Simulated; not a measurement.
# Charge state +2 of B_i (void) in C (Fd-3m), part 2 of 2

Aim: the structure, spin and electronic states of B_i (void) in C (Fd-3m) with charge +2. The model is a cell of 128 host atoms with 1 B put in.

Plane-wave PAW DFT, PBEsol; relaxation and single points of a defect supercell at fixed charge in a uniform background.

So far: Starting point; Relaxing the atoms, PBEsol.

### 3. Single point on the relaxed structure

Level of this step: plane-wave PAW DFT, PBEsol; single point of a charged defect supercell on the structure relaxed with PBEsol; PAW set soft_1.

Defect states can disperse in a cell of this size, so the energy is taken again at a 2×2×2 shifted mesh, on the relaxed structure. This run also reports how far each state near the gap is spread, and the spin density at the nuclei.

The sampling is now a 2×2×2 shifted mesh.

File qp2_M1.point/input.yaml:

```yaml
crystal:
  checkpoint: "../qp2_M1.relax.run"
  host: checkpoint
total_charge: 2
basis:
  ecutwfc: 420
  xc_grid: 2
hamiltonian:
  xc: pbesol
  pseudopotentials: { kind: paw, paw: { folder: soft_1 }, xc_functional: pbe }
kpoints:
  mp_grid: { grid: [2, 2, 2], shift: [0.5, 0.5, 0.5] }
magnetization:
  spin_polarized: true
  initial_magnetization: 1
  spin_locking: { lock_magnetization: hard }
scf:
  occupations: { method: fermi_dirac, width: 0.01 }
  max_iter: 60
output:
  forces: true
  eigenvalues: true
  charged_corrections:
    epsilon: 5.87
    static_epsilon: 5.87
    defect_position: [0.1875, 0.6875, 0.6875]
  eigenstates: { localisation: true }
  populations: true
  efg: {}
checkpoint:
  read: "../qp2_M1.relax.run"
  write: "../qp2_M1.point.run"
  compress: false
  write_wavefunctions: false
  write_every: 100000
```

Run with:

```console
$ dft run input.yaml --threads 4 --pin off --max-ram 7536MiB --backend cpu --events-out ev --progress --plain --runs-dir out
```

Numbers of over 12 decimals in the logs are rounded to 6 here.

What it wrote:

```text
[...]
crystal.checkpoint: the structure is that of <dir>, a `relax` run, at its step 21: its result, under pbesol at a charge of 2 e; 129 atoms read, 0 with a starting moment; crystal.structure_sha256 for this input is
[...]
Crystal: 129 atoms, lattice volume = 718.100 Å³
Basis set: ecut = 420 eV, 14163 PW (Γ), exchange–correlation on 144×144×144 points (8 copies of the dense FFT grid, shifted against one another)
Bands: 386, of which v1, the nominal top of the filled ones, is band 257 counted from 1 (256 counted from 0)
Symmetry: 1 space group operations
[...]
k-points: 4 of 8 (time reversal used)
[...]
Starting moments: Σ|m| = 1 μB on 129 of 129 sites; this step starts from the density that it was given
[...]
iter 1 solved again at ethr=5.61e-6 eV; its pass at ethr=3.10e-3 eV (dr2=2.88e-2 eV) is discarded
[...]
SCF iter   8: F=-31743.883224 eV  HF=-31743.883224 eV  |F-HF|=0.00e0  |Δ(HF+E_count)|=  2.22e-10  Δρ=3.87e-8 (↑3.75e-8 ↓3.87e-8)  dr2=3.03e-11  dr2_m=7.89e-13  M=1.000 μB ∫|m|=1.058 μB  ethr=1.00e-12  ⟨swp⟩=1.0  Hψ=5712  notcnv=0
SCF 1 converged in 8 iterations: F = -31743.883224 eV  dr2 = 3.03e-11
[...]
SCF converged after 8 iterations
Stability checked in part: among states of this total moment the steps that led to this state did not find it unstable. No probe was made; neither looks for a lower state of another moment (fixed_total_moment; see scf.lower_state_search)
an eigenvalue changed by more than its tolerance at an iteration that met the thresholds in force, so the SCF went on 2 times: the last check was not made
the last check of whether an eigenvalue changes by more than its tolerance under the output density was not made (no_room)
Magnetization: 1.0000 μB (257.0000 up, 256.0000 down)
Absolute magnetization: 1.0608 μB (∫|ρ↑−ρ↓|, with the PAW one-centre terms)
[...]
Per-site moments (μB) at R_I (Å): [(8.544742194145427e-7, 0.633878), (5.5795267474147205e-5, 0.633666), (-1.8249745393472252e-6, 0.633666), [... 126 left out ...]
Free energy (F): -31743.883224 eV
[...]
Internal energy: -31743.883224 eV  (E = F + TS)
E sigma→0 (E₀):  -31743.883224 eV
Fermi energy:    14.543445 (↑ 15.555956, ↓ 14.175820) eV
[...]
--- Forces (eV/Å), atoms counted from 1 ---
  atom   1  C      0.03980628     0.03730164     0.03619166
  atom   2  C     -0.03784862    -0.04001048    -0.03708044
  [... 21 atoms left out ...]
  atom  24  C     -0.04959003    -0.05955096    -0.04770905
  [... 5 atoms left out ...]
  atom  30  C     -0.04925462    -0.04883237    -0.06004983
  atom  31  C      0.05331545     0.01489663     0.01360556
  atom  32  C     -0.05350004    -0.02410981    -0.02384885
  [... 22 atoms left out ...]
  atom  55  C      0.04507748     0.03174390    -0.10573959
  atom  56  C     -0.04347646     0.09810538    -0.02472445
  [... 4 atoms left out ...]
  atom  61  C      0.04631531    -0.09849259     0.02790393
  atom  62  C     -0.04136648    -0.02951529     0.10346085
  atom  63  C      0.08782219    -0.03177774    -0.04150633
  [... 65 atoms left out ...]
  atom 129  B      0.00642612    -0.00597390     0.00619732
  max |Σ_I F_I| component: 5.89e-8 eV/Å
--- PAW observables at the nuclei: V_zz in 10²¹ V/m², potentials from the cell's mean, atoms counted from 1 ---
  [... 46 lines on atoms farther from the defect left out ...]
  atom  24  C  V_zz =    +1.003603   η = 0.5208   by run symmetry: allowed
            electrostatic potential = -418.906876 V   contact ρ = 860.144658 e/Å³   contact ρ_s (e/Å³): all electrons +0.165424, valence +0.182545
  [... 10 lines on atoms farther from the defect left out ...]
  atom  30  C  V_zz =    +1.003617   η = 0.5199   by run symmetry: allowed
[...]
atom  31  C  V_zz =    -0.634710   η = 0.0425   by run symmetry: allowed
[...]
atom  32  C  V_zz =    +1.029448   η = 0.5409   by run symmetry: allowed
[...]
atom  55  C  V_zz =    -2.467463   η = 0.6153   by run symmetry: allowed
[...]
atom  56  C  V_zz =    -2.468702   η = 0.6152   by run symmetry: allowed
[...]
atom  61  C  V_zz =    -2.466163   η = 0.6105   by run symmetry: allowed
[...]
atom  62  C  V_zz =    -2.464226   η = 0.6114   by run symmetry: allowed
[...]
atom  63  C  V_zz =    -2.448003   η = 0.5898   by run symmetry: allowed
[...]
atom 129  B  V_zz =    -2.527884   η = 0.0272   by run symmetry: allowed
[...]
--- Charged-cell corrections in eV (Makov–Payne, q = +2.000 e, ε = 5.870) ---
[...]
E_corr1          = +1.582420  (monopole, q²α_M/2εL)
[...]
--- Band table (eV; the first three rows and the last of 8) ---
[...]
[... further k-points left out ...]
--- Löwdin populations: 129 sites ---
  site symbol       q [e]    m [muB]
     0      C      3.9774     0.0000
     1      C      3.9771     0.0001
  [... 21 atoms left out ...]
    23      C      3.9721     0.0227
  [... 5 atoms left out ...]
    29      C      3.9722     0.0226
    30      C      3.9906     0.0158
    31      C      3.9719     0.0220
  [... 22 atoms left out ...]
    54      C      3.8932     0.0167
    55      C      3.8932     0.0167
  [... 4 atoms left out ...]
    60      C      3.8934     0.0166
    61      C      3.8935     0.0166
    62      C      3.8938     0.0170
  [... 65 atoms left out ...]
   128      B      2.8378     0.5799
  spilling = 0.003386 (of n_electrons = 513.000000)
```

The job ended after 5 min (4 threads of Arm Neoverse V1, shared host; peak memory 5.5 GiB).

Under PBEsol at a 2×2×2 shifted mesh the largest force component on this structure is 0.11 eV/Å, so it isn't at rest in these settings.

From eigenstates.tsv, first k-point; energies on the run's zero. The participation number counts the atoms that a state is spread over, of 129; bands count from 0.

```csv
spin,band,energy (eV),occupation,participation,largest share on,share
down,250,12.154,1.00,97.9,C101,0.02
down,251,12.396,1.00,120.0,C97,0.01
down,252,12.414,1.00,120.1,C97,0.01
down,253,12.944,1.00,118.2,C97,0.01
down,254,13.421,1.00,119.8,C33,0.01
down,255,13.456,1.00,121.3,C98,0.01
down,256,14.895,0.00,6.8,B129,0.37
down,257,16.987,0.00,21.5,C56,0.10
down,258,17.046,0.00,22.8,C63,0.12
down,259,17.433,0.00,28.2,C54,0.07
down,260,17.554,0.00,25.6,C62,0.08
up,251,12.389,1.00,119.8,C97,0.01
up,252,12.410,1.00,120.0,C97,0.01
up,253,12.939,1.00,117.9,C97,0.01
up,254,13.415,1.00,120.4,C33,0.01
up,255,13.451,1.00,121.1,C98,0.01
up,256,13.877,1.00,5.9,B129,0.39
up,257,16.920,0.00,21.2,C56,0.10
up,258,16.986,0.00,22.4,C63,0.12
up,259,17.302,0.00,27.9,B129,0.11
up,260,17.499,0.00,28.9,C54,0.09
up,261,17.508,0.00,24.6,C62,0.09
```

Under PBEsol at the first k-point of a 2×2×2 shifted mesh, the highest filled state is spin up, spread over 6 of 129 atoms, and the lowest empty one, 1.02 eV above it, is spin down, spread over 7 of 129 atoms.

Valence electrons by atom (Löwdin), nearest atoms first, with the excess over far atoms of the same element, which can also hold differences between inequivalent host sites (the log counts sites from 0):

```csv
atom,distance from the centre (Å),electrons,excess
B129,0.76,2.838,-
C31,1.57,3.991,0.014
C55,1.60,3.893,-0.083
C63,1.60,3.894,-0.082
C61,1.60,3.893,-0.083
C32,1.83,3.972,-0.004
C24,1.83,3.972,-0.004
C30,1.83,3.972,-0.004
```

The largest moments in the atoms' spheres: B129 0.25, C87 0.01, C24 0.01, C93 0.01, C30 0.01, C85 0.01 μB.

Isotropic hyperfine couplings from the contact spin densities (Fermi contact term with core polarisation, no dipolar part), the largest:

```csv
atom,isotope,distance from the centre (Å),contact spin density (e/Å³),A (MHz)
C86,13C,3.10,0.353,58.7
C31,13C,1.57,0.352,58.6
C87,13C,2.99,0.166,27.6
C24,13C,1.83,0.165,27.6
C93,13C,2.99,0.165,27.5
C30,13C,1.83,0.165,27.5
C85,13C,3.00,0.163,27.1
C32,13C,1.83,0.162,27.1
C79,13C,3.87,0.0642,10.7
C18,13C,3.08,0.0642,10.7
```

From the caveats of place-levels on the PBEsol run of this state at a 2×2×2 shifted mesh, each cut to its opening words:

- charge +2 (1 μB): it parts from the run that its charge is read beside by 2 carriers, of which the mean alone is read, by its potential at epsilon 5.87, taken for that of held [...]

### 4. Outcome

- charge: +2
- total moment: 1.00 μB, locked in the input
- energy gained in the first finished relaxation of this state as set up: 9.93 eV, from the start as set up
- largest displacement from the places given at the start: 0.76 Å
- neighbours of B129: C 1.57, C 1.57, C 1.57, C 1.57, C 1.57, C 1.57 Å
- highest filled state at the first k-point: spin up, spread over 6 of 129 atoms
- lowest empty state at the first k-point: 1.02 eV above it, spin down, spread over 7 of 129 atoms
- largest contact hyperfine coupling: 59 MHz (13C, C86)

In words: At charge +2 the cell relaxes by 9.93 eV from its start (a figure that depends in part on that start) in its first finished relaxation; after the last one (PBEsol) atoms stand up to 0.76 Å from the places given at the start; at the first k-point the highest filled state is spread over 6 of 129 atoms and the lowest empty one lies 1.02 eV above it. place-levels (PBEsol) holds charge +2 at 1 μB, and puts (+2/+1) at -1.14 eV above the valence top, with a gap of 4.02 eV. The energy fell by 9.929 eV from the randomly displaced start; against the sites as typed, B129 ends farthest off, by 0.76 Å, once the mean shift is taken out. B129 ends 0.76 Å from where it was put, so the defect's name tells the start alone. Against a neutral run at the same places, place-levels reads the difference in charge as narrow (1.39 Å where it is widest against the cell, wide from 1.42 Å); the carrier so read can be that of either run. Keep in mind: PBEsol makes the gap too small and tends to spread out bound carriers; force components of up to 0.11 eV/Å remain in a run at the final settings.

[Logs are printed without paths, hosts, clocks, repeated set-up lines and the standing remarks that a program may print on its own settings, such as how far it seeks lower states.]

[Hosts, paths, dates, database ids (printed as entryN), source tags and the programs' standing remarks are cut or masked in the printed files.]

[A defect's name tells the site on which it was built; relaxed atoms can leave that site.]

[For some hosts the program warned that the k-mesh of the response run may be too coarse for force constants and the static dielectric constant; such warnings are not shown here.]
